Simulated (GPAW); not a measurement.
Two runs on GaS.

The cell holds 4 atoms: 2 Ga and 2 S. Cell: a = 3.585 Å, b = 3.585 Å, c = 15.700 Å, α = 90.0°, β = 90.0°, γ = 120.0°. It derives from GaS. Vacuum lies along c.

```
Ga S
1.0
     3.58500    0.00000    0.00000
    -1.79250    3.10470    0.00000
     0.00000    0.00000   15.70000
Ga S
2 2
Direct
  0.66667 0.33333 0.42102
  0.66667 0.33333 0.57898
  0.33333 0.66667 0.35191
  0.33333 0.66667 0.64809
```

The first (GPAW, one-shot HSE06 on LDA, PAW, 12×12×1 mesh, static) moved the gap on the mesh from 2.43 eV to 3.35 eV.

**Question.** What gap does the second give (GPAW, G0W0 on LDA, PAW, 12×12×1 mesh, 131 bands, screening to 48 eV, full frequency, Hilbert transform)?

3.88 eV, that is +0.53 eV from the first. The hybrid holds a fixed share of exchange, while G0W0 computes the screening of this system.

These stock PAW sets were not made for GW; the filled d or f shell of Ga lies in the frozen core, which bears on start and correction.

In the G0W0 run levels were corrected at 3 k points alone, so a gap called «on the mesh» is the least over those, and an edge elsewhere would be missed.

Wall times in the study that this comes from, which may hold more runs than are used here (GPAW, GaS, 4 atoms, k-mesh 12×12×1, cutoff 450 eV), all on 4 MPI ranks of Arm Neoverse V2, shared host:

| run | level | bands | screening cutoff | frequencies | wall time |
| --- | --- | --- | --- | --- | --- |
| SCF | LDA | – | – | – | 8.4 s |
| states at fixed density | LDA | 293 | – | – | 4 min |
| G0W0 | LDA | 131 | 48 eV | full frequency | 5.7 min |
| hybrid levels | HSE06 on LDA | – | – | – | 6 s |

Each time is that of one step. Some steps read the files of earlier runs, which need not all be listed here.

[Paths, hosts, dates, memory and timing lines, banners, echoed tables and standing remarks are left out of the program output.]

[Logs are printed without paths, hosts, clocks, repeated set-up lines and the standing remarks that a program may print on its own settings, such as how far it seeks lower states.]

[Runs of the session that timed out or met a known fault of the program may be left out.]

[Hosts, paths, dates, database ids (printed as entryN), source tags and the programs' standing remarks are cut or masked in the printed files.]
